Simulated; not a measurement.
Rows from a G0W0 calculation on GeSe (Pnma) (G0W0 on PBE, plane waves, PAW; 2×4×4 mesh, 1591 empty bands, screening to 247 eV, hard PAW files), in eV. Spin-orbit coupling is left out.

The database entry behind the starting cell differs from later determinations by our own check (about 0.3 % short), so it need not match the best structure at ambient conditions.

```
row  k  band   start       Σx  Σc at the solution      Vxc
  A  Γ    v1   9.899  -16.505               0.783  -15.098
  B  Γ    v2   9.166  -16.322               1.286  -14.375
  C  Γ    c1  10.633   -8.664              -3.609  -12.104
  D  Γ    c2  12.649   -7.913              -4.176  -11.913
```

Q: Give the quasiparticle energies and the shift of each level.

The quasiparticle equation reads E = start + Σx + Σc(E) − Vxc.

```
row  E (eV)  shift (eV)
  A   9.274      −0.624
  B   8.505      −0.661
  C  10.465      −0.168
  D  12.473      −0.177
```

The gap over the computed points goes from 0.73 eV to 1.19 eV.

Limits: not at the basis limit; no spin-orbit coupling; coarse k mesh.

Run time: 5.8 min on 1 × NVIDIA H100 80GB HBM3 (shared by up to 6 runs) with 3 threads of AMD EPYC 7R13 (Zen 3), shared host (G0W0, PBE, GeSe, 8 atoms, k-mesh 2×4×4, cutoff 820 eV, 1591 empty bands, screening cutoff 247 eV, contour deformation).

[Paths, hosts, dates, memory and timing lines, banners, echoed tables and standing remarks are left out of the program output.]

[Logs are printed without paths, hosts, clocks, repeated set-up lines and the standing remarks that a program may print on its own settings, such as how far it seeks lower states.]

[Runs of the session that timed out or met a known fault of the program may be left out.]

[Cells called generated may have been cut or substituted from an entry of the Crystallography Open Database or the Materials Project.]

[Hosts, paths, dates, database ids (printed as entryN), source tags and the programs' standing remarks are cut or masked in the printed files.]
